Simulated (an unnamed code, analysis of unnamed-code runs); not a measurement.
**Formation energy and levels of the hydrogen interstitial H_i (bond centre, by N) in Li9S3N (Pm-3m)**

Aim: at which Fermi levels does H_i (bond centre, by N) in Li9S3N (Pm-3m) change its charge? The model is a cell of 104 host atoms with 1 H put in.

Method: place-levels on PBEsol runs: charge-transition levels and formation energies with image-charge correction and potential alignment at the atomic sites, in the unnamed code.

**1. Starting point**

The cell holds 105 atoms: 72 Li, 24 S, 8 N and 1 H. Cell: a = 10.909 Å, b = 10.909 Å, c = 10.909 Å, α = 90.0°, β = 90.0°, γ = 90.0°. It derives from Li9S3N (space group Pm-3m). Nearest the centre at fractional (0.554, 0.554, 0.554): H105 at 0.00 Å, N104 at 1.02 Å, Li93 at 1.03 Å, Li44 at 1.96 Å, Li69 at 1.96 Å, Li87 at 1.96 Å, Li60 at 2.58 Å, Li27 at 2.58 Å.

Screening for the image-charge correction: ε∞ = 4.54, ε0 = 11.18, from a response run on this crystal (DFPT, PBEsol) at that run's own cell.

The cell's shortest repeat is 10.9 Å.

**2. What was run first**

A transition level is the Fermi level at which two charge states cost the same, so each charge needs its own total energy, at its own relaxed structure.

Each atom starts 0.05 Å or so off its site in a random direction: a symmetric start keeps its symmetry, and would miss off-centre moves and Jahn–Teller distortions. Forces are taken at the zone centre alone. The cell holds 1 electron fewer than the neutral one, with a uniform background that keeps it neutral on the whole.

The sampling was tested on the host first: at the k-points planned (1x1x1 Gamma-centred) its energy lies 0.006 eV an atom from the dense-mesh value, under the bound of 0.02 eV set for this test; that bounds the host's error, not the defect's.

One state's input; the others differ in charge, spin, start and seed, and in occupations where the table says so.

Input file qp1.relax_smeared/input.yaml:

```yaml
crystal:
  lattice:
    - [10.90945604, 0.0, 0.0]
    - [0.0, 10.90945604, 0.0]
    - [0.0, 0.0, 10.90945604]
  atoms:
    - { symbol: Li, position: [0.39151863, 0.10848137, 0.39151863] }
    - { symbol: Li, position: [0.10848137, 0.10848137, 0.10848137] }
    - { symbol: Li, position: [0.39151863, 0.39151863, 0.39151863] }
    - { symbol: Li, position: [0.10848137, 0.39151863, 0.10848137] }
    - { symbol: Li, position: [0.39151863, 0.10848137, 0.10848137] }
    - { symbol: Li, position: [0.39151863, 0.39151863, 0.10848137] }
    - { symbol: Li, position: [0.25, 0.25, 0.25] }
    - { symbol: Li, position: [0.10848137, 0.39151863, 0.39151863] }
    - { symbol: Li, position: [0.10848137, 0.10848137, 0.39151863] }
    - { symbol: S, position: [0.25, 0.25, 0.0] }
    - { symbol: S, position: [0.0, 0.25, 0.25] }
    - { symbol: S, position: [0.25, 0.0, 0.25] }
    - { symbol: "N", position: [0.0, 0.0, 0.0] }
    - { symbol: Li, position: [0.39151863, 0.10848137, 0.89151863] }
    - { symbol: Li, position: [0.10848137, 0.10848137, 0.60848137] }
    - { symbol: Li, position: [0.39151863, 0.39151863, 0.89151863] }
    - { symbol: Li, position: [0.10848137, 0.39151863, 0.60848137] }
    - { symbol: Li, position: [0.39151863, 0.10848137, 0.60848137] }
    - { symbol: Li, position: [0.39151863, 0.39151863, 0.60848137] }
    - { symbol: Li, position: [0.25, 0.25, 0.75] }
    - { symbol: Li, position: [0.10848137, 0.39151863, 0.89151863] }
    - { symbol: Li, position: [0.10848137, 0.10848137, 0.89151863] }
    - { symbol: S, position: [0.25, 0.25, 0.5] }
    - { symbol: S, position: [0.0, 0.25, 0.75] }
    - { symbol: S, position: [0.25, 0.0, 0.75] }
    - { symbol: "N", position: [0.0, 0.0, 0.5] }
    - { symbol: Li, position: [0.39151863, 0.60848137, 0.39151863] }
    - { symbol: Li, position: [0.10848137, 0.60848137, 0.10848137] }
    - { symbol: Li, position: [0.39151863, 0.89151863, 0.39151863] }
    - { symbol: Li, position: [0.10848137, 0.89151863, 0.10848137] }
    - { symbol: Li, position: [0.39151863, 0.60848137, 0.10848137] }
    - { symbol: Li, position: [0.39151863, 0.89151863, 0.10848137] }
    - { symbol: Li, position: [0.25, 0.75, 0.25] }
    - { symbol: Li, position: [0.10848137, 0.89151863, 0.39151863] }
    - { symbol: Li, position: [0.10848137, 0.60848137, 0.39151863] }
    - { symbol: S, position: [0.25, 0.75, 0.0] }
    - { symbol: S, position: [0.0, 0.75, 0.25] }
    - { symbol: S, position: [0.25, 0.5, 0.25] }
    - { symbol: "N", position: [0.0, 0.5, 0.0] }
    - { symbol: Li, position: [0.39151863, 0.60848137, 0.89151863] }
    - { symbol: Li, position: [0.10848137, 0.60848137, 0.60848137] }
    - { symbol: Li, position: [0.39151863, 0.89151863, 0.89151863] }
    - { symbol: Li, position: [0.10848137, 0.89151863, 0.60848137] }
    - { symbol: Li, position: [0.39151863, 0.60848137, 0.60848137] }
    - { symbol: Li, position: [0.39151863, 0.89151863, 0.60848137] }
    - { symbol: Li, position: [0.25, 0.75, 0.75] }
    - { symbol: Li, position: [0.10848137, 0.89151863, 0.89151863] }
    - { symbol: Li, position: [0.10848137, 0.60848137, 0.89151863] }
    - { symbol: S, position: [0.25, 0.75, 0.5] }
    - { symbol: S, position: [0.0, 0.75, 0.75] }
    - { symbol: S, position: [0.25, 0.5, 0.75] }
    - { symbol: "N", position: [0.0, 0.5, 0.5] }
    - { symbol: Li, position: [0.89151863, 0.10848137, 0.39151863] }
    - { symbol: Li, position: [0.60848137, 0.10848137, 0.10848137] }
    - { symbol: Li, position: [0.89151863, 0.39151863, 0.39151863] }
    - { symbol: Li, position: [0.60848137, 0.39151863, 0.10848137] }
    - { symbol: Li, position: [0.89151863, 0.10848137, 0.10848137] }
    - { symbol: Li, position: [0.89151863, 0.39151863, 0.10848137] }
    - { symbol: Li, position: [0.75, 0.25, 0.25] }
    - { symbol: Li, position: [0.60848137, 0.39151863, 0.39151863] }
    - { symbol: Li, position: [0.60848137, 0.10848137, 0.39151863] }
    - { symbol: S, position: [0.75, 0.25, 0.0] }
    - { symbol: S, position: [0.5, 0.25, 0.25] }
    - { symbol: S, position: [0.75, 0.0, 0.25] }
    - { symbol: "N", position: [0.5, 0.0, 0.0] }
    - { symbol: Li, position: [0.89151863, 0.10848137, 0.89151863] }
    - { symbol: Li, position: [0.60848137, 0.10848137, 0.60848137] }
    - { symbol: Li, position: [0.89151863, 0.39151863, 0.89151863] }
    - { symbol: Li, position: [0.60848137, 0.39151863, 0.60848137] }
    - { symbol: Li, position: [0.89151863, 0.10848137, 0.60848137] }
    - { symbol: Li, position: [0.89151863, 0.39151863, 0.60848137] }
    - { symbol: Li, position: [0.75, 0.25, 0.75] }
    - { symbol: Li, position: [0.60848137, 0.39151863, 0.89151863] }
    - { symbol: Li, position: [0.60848137, 0.10848137, 0.89151863] }
    - { symbol: S, position: [0.75, 0.25, 0.5] }
    - { symbol: S, position: [0.5, 0.25, 0.75] }
    - { symbol: S, position: [0.75, 0.0, 0.75] }
    - { symbol: "N", position: [0.5, 0.0, 0.5] }
    - { symbol: Li, position: [0.89151863, 0.60848137, 0.39151863] }
    - { symbol: Li, position: [0.60848137, 0.60848137, 0.10848137] }
    - { symbol: Li, position: [0.89151863, 0.89151863, 0.39151863] }
    - { symbol: Li, position: [0.60848137, 0.89151863, 0.10848137] }
    - { symbol: Li, position: [0.89151863, 0.60848137, 0.10848137] }
    - { symbol: Li, position: [0.89151863, 0.89151863, 0.10848137] }
    - { symbol: Li, position: [0.75, 0.75, 0.25] }
    - { symbol: Li, position: [0.60848137, 0.89151863, 0.39151863] }
    - { symbol: Li, position: [0.60848137, 0.60848137, 0.39151863] }
    - { symbol: S, position: [0.75, 0.75, 0.0] }
    - { symbol: S, position: [0.5, 0.75, 0.25] }
    - { symbol: S, position: [0.75, 0.5, 0.25] }
    - { symbol: "N", position: [0.5, 0.5, 0.0] }
    - { symbol: Li, position: [0.89151863, 0.60848137, 0.89151863] }
    - { symbol: Li, position: [0.60848137, 0.60848137, 0.60848137] }
    - { symbol: Li, position: [0.89151863, 0.89151863, 0.89151863] }
    - { symbol: Li, position: [0.60848137, 0.89151863, 0.60848137] }
    - { symbol: Li, position: [0.89151863, 0.60848137, 0.60848137] }
    - { symbol: Li, position: [0.89151863, 0.89151863, 0.60848137] }
    - { symbol: Li, position: [0.75, 0.75, 0.75] }
    - { symbol: Li, position: [0.60848137, 0.89151863, 0.89151863] }
    - { symbol: Li, position: [0.60848137, 0.60848137, 0.89151863] }
    - { symbol: S, position: [0.75, 0.75, 0.5] }
    - { symbol: S, position: [0.5, 0.75, 0.75] }
    - { symbol: S, position: [0.75, 0.5, 0.75] }
    - { symbol: "N", position: [0.5, 0.5, 0.5] }
    - { symbol: H, position: [0.554215, 0.554215, 0.554215] }
  host:
    repeats: [2, 2, 2]
    atoms:
      - { symbol: Li, position: [0.78303726, 0.21696274, 0.78303726] }
      - { symbol: Li, position: [0.21696274, 0.21696274, 0.21696274] }
      # ... 11 more atoms of the perfect host
total_charge: 1
basis:
  ecutwfc: 420
  xc_grid: 2
hamiltonian:
  xc: pbesol
kpoints:
  mp_grid: { grid: [1, 1, 1] }
scf:
  occupations: { method: fermi_dirac, width: 0.01 }
  max_iter: 60
output:
  forces: true
  charged_corrections:
    epsilon: 4.54
    static_epsilon: 11.18
    defect_position: [0.554215, 0.554215, 0.554215]
relax:
  f_tol: 0.01
  max_steps: 80
  random_displacement: { amplitude: 0.05, seed: 4768 }
checkpoint:
  write: "../qp1.relax_smeared.run"
  compress: false
  write_wavefunctions: true
  write_every: 100000
```

The run is started by

```bash
dft run input.yaml --threads 4 --pin off --max-ram 7536MiB --backend cpu --events-out ev --progress --plain --runs-dir out
```

The run of this state that the levels use, under PBEsol:

Input file qp1.point/input.yaml:

```yaml
crystal:
  checkpoint: "../qp1.relax_smeared.run"
  host: checkpoint
total_charge: 1
basis:
  ecutwfc: 420
  xc_grid: 2
hamiltonian:
  xc: pbesol
kpoints:
  mp_grid: { grid: [1, 1, 1] }
scf:
  occupations: { method: fermi_dirac, width: 0.01 }
  max_iter: 60
output:
  forces: true
  eigenvalues: true
  charged_corrections:
    epsilon: 4.54
    static_epsilon: 11.18
    defect_position: [0.554215, 0.554215, 0.554215]
  eigenstates: { localisation: true }
  populations: true
  band_densities: [{ bands: [v1, v1] }, { bands: [c1, c1] }]
  write_density: true
  write_potential: true
  volumetric_format: npy
  elf: true
checkpoint:
  read: "../qp1.relax_smeared.run"
  write: "../qp1.point.run"
  compress: false
  write_wavefunctions: false
  write_every: 100000
```

Relaxations under PBEsol at the zone centre alone; times on 4 threads of Arm Neoverse V2, shared host:

```csv
charge,moment (μB),occupations,outcome,steps,largest displacement against the far atoms (Å),time
0,1,fermi-dirac,converged,17,0.95,4.2 min
+1,0,fermi-dirac,converged,10,0.95,71 s
```

Single points under PBEsol at the zone centre alone; times on 4 threads of Arm Neoverse V2, shared host:

```csv
charge,moment (μB),occupations,outcome,time
0,1,fermi-dirac,converged,24 s
+1,0,fermi-dirac,converged,17 s
```

Distances (Å) from H105 to the nearest atoms after relaxation with PBEsol:

```csv
charge,moment (μB),1.,2.,3.,4.,5.,6.
0,1,N 1.06,Li 1.87,Li 1.87,Li 1.87,Li 1.88,Li 2.84
+1,0,N 1.04,Li 1.89,Li 1.89,Li 1.89,Li 1.90,Li 2.84
```

**3. Levels against the band edges, PBEsol**

A charged cell interacts with its images and the background, and its potential has another zero than the host's. place-levels removes the first by a point-charge model, screened by the static dielectric constant since the ions have relaxed around the charge, and the second by comparing potentials at atoms far from the defect.

The host is a run of the defect-free crystal in the same cutoffs, grids and k-points, so that basis and sampling errors cancel in part in the differences. Its band edges come from a run of the primitive cell that searches the zone for them. Chemical potentials are energies per atom of H (H2 molecule), run with the same functional and cutoff.

Input file levels.point.yaml:

```yaml
host:
  run: host.point.run
  levels_from: { run: edges.point.run }
states: [q0_M1.point.run, qp1.point.run]
geometry_from:
  q0_M1.point.run: q0_M1.relax_smeared.run
  qp1.point.run: qp1.relax_smeared.run
  host.point.run: host.relax.run
chemical_potentials:
  H:
    energy: -15.609288
    dataset: "<sha256 of the dataset>"
epsilon: 4.54
static_epsilon: 11.18
vertical:
  - { from: qp1.point.run, to: qp1.point_neutral.run }
```

The run is started by

```bash
dft place-levels levels.point.yaml -- --threads 4 --pin off --max-ram 7536MiB
```

Numbers of over 12 decimals in the logs are rounded to 6 here.

The program printed:

```text
[... repeated set-up lines and file paths are left out, and long positions are rounded to six places ...]
(+1/0) 2.077 eV above the valence edge, 0.289 eV under the conduction edge
formation energy of charge +1: -1.512 eV with the Fermi level at the valence edge
formation energy of charge 0: +0.565 eV with the Fermi level at the valence edge
vertical +1 to 0: no energy, since no alignment is typed
  the change from vertical[0].from (qp1.point.run) to vertical[0].to (qp1.point_neutral.run): by its potential at epsilon 4.54 it stands at 0.530 0.501 0.500, with an rms radius of about 7.1 Å (4.3 4.0 4.0 Å across the planes of the cell's vectors); [...]
  edges by pbesol of host.levels_from (edges.point.run), its mesh sampled to repeats of 27.27 Å (the valence edge -0.011 eV and the conduction edge -0.005 eV from those of the host's own run), gap 2.365 eV; the host is sampled to repeats of 10.91 Å
  the defect's cells are sampled to repeats of 10.91 Å, like sampling
  charge +1: -39012.2341 eV with its correction of +0.196 eV, at epsilon 11.18, aligned at sites: +0.0245 eV, mean over 49 atomic sites at or beyond 5.45 Å from the defect at [0.5542, 0.5542, 0.5542], with +0.000236 for the charge's moments and without [...]
  charge 0: +0.000 eV for its dipole among its images, +0.002 omitted
  of states[1] (qp1.point.run): it parts from the run at its places by a charge that spreads by about 4.3 Å along one vector (1.9 Å or more is wide), by its potential at epsilon 4.54, taken for that of held ions (one typed too small widens it), where the cell [...]
  of states[0] (q0_M1.point.run): its only k-point is the zone centre, where a defect's energies can be off by tenths of an eV or more: see "From the zone centre to a mesh" in the quickstart; [...]
  of vertical[0].from (qp1.point.run): its only k-point is the zone centre, where a defect's energies can be off by tenths of an eV or more: see "From the zone centre to a mesh" in the quickstart; [...]
  vertical[0].to (qp1.point_neutral.run): levels filled in part (TS 0.003 eV): its energy is of no whole electron's
  of vertical[0].to (qp1.point_neutral.run): its only k-point is the zone centre, where a defect's energies can be off by tenths of an eV or more: see "From the zone centre to a mesh" in the quickstart; [...]
```

Run time: 0.23 s. Hardware: 4 threads of Arm Neoverse V2, shared host.

Levels between the charges placed, in eV above the valence top:

```csv
,gap (eV),(+1/0)
PBEsol,2.37,2.08
```

Corrections by state:

```csv
charge,moment (μB),image terms and alignment (eV),band filling (eV),ε used,"over the lowest of its charge, as the program ranks them, band filling apart (eV)"
+1,0.0,0.196,-,11.18,0.000
0,1.0,0.000,-,-,0.000
```

The charged structures listed were also run neutral, and place-levels reads from each pair, by the potential or the spins, how wide the charge is by which they differ; that can be the carrier of either run.

```csv
charge,rms radius (Å),spread where it is widest against the cell (Å),wide from (Å),reading
+1,7.1,4.31,1.89,wide
```

The neutral runs of these pairs need not share the spin of the lowest neutral state, and very wide values only mean spread over the cell.

From the program's caveats on the states, each cut to its opening words:

- charge +1: it parts from the run at its places by a charge that spreads by about 4.3 Å along one vector (1.9 Å or more is wide), by its potential at epsilon 4.54, taken [...]
- charge +1, 0 (1 μB): its only k-point is the zone centre, where a defect's energies can be off by tenths of an eV or more
- charge +1: its displacements don't fall off away from the defect: farther atoms stand 0.011 Å off the host's places
- charge 0 (1 μB): its displacements don't fall off away from the defect: farther atoms stand 0.017 Å off the host's places
- charge 0 (1 μB): flagged: stability check not made

Chemical potentials of the elements' reference phases, run alike. Formation energies (elemental references), with the Fermi level at the valence top and at the conduction bottom (gap 2.37 eV):

```csv
charge,at valence top (eV),at conduction bottom (eV),correction included (eV)
+1,-1.51,0.85,0.20
0,0.56,0.56,0.00
```

```tsv
Fermi level (eV)	lowest formation energy (eV)
0.00	-1.51
0.21	-1.30
0.43	-1.08
0.64	-0.87
0.86	-0.65
1.07	-0.44
1.29	-0.22
1.51	-0.01
1.72	0.21
1.94	0.42
2.15	0.56
2.37	0.56
```

**4. What came out**

```json
{
  "gap of the host": "2.37 eV (PBEsol)",
  "level (plus 1/0)": "2.08 eV above the valence top",
  "lowest of the charges placed, just above the valence top (0.02 eV)": "+1",
  "lowest of the charges placed, just below the conduction bottom (0.02 eV)": "0",
  "lowest formation energy at mid-gap of the charges run, elemental references": "-0.33 eV"
}
```

What this shows: Of the charges placed (0 and +1), the lowest changes at 2.08 eV (+1/0) above the valence top, in a gap of 2.37 eV. Charges above +1 and below 0 were not placed, so these runs say nothing of levels that involve them. States placed: +1 at 0 μB; 0 at 1 μB. Other spin states or structures, where not listed, weren't placed. At charge 0 and +1 the atom put in ends up to 0.9 Å from its starting place, so the name tells the start alone and the levels can join different sites. H is taken at its element; compounds, which aren't counted here, bound the chemical potentials and would shift these formation energies. Limits: sampling at the zone centre alone can move energies of charged and open-shell states by tenths of an eV or more in cells of this size; PBEsol makes the gap too small and tends to spread out bound carriers; where a gas molecule sets a chemical potential or the host's formation energy, its binding is uncorrected.

[Logs are printed without paths, hosts, clocks, repeated set-up lines and the standing remarks that a program may print on its own settings, such as how far it seeks lower states.]

[Hosts, paths, dates, database ids (printed as entryN), source tags and the programs' standing remarks are cut or masked in the printed files.]

[Where a table of states has a column of steps, it counts the stored structures, which are thinned; the runs took as many ionic steps or more.]

[A defect's name tells the site on which it was built; relaxed atoms can leave that site.]

[For some hosts the program warned that the k-mesh of the response run may be too coarse for force constants and the static dielectric constant; such warnings are not shown here.]
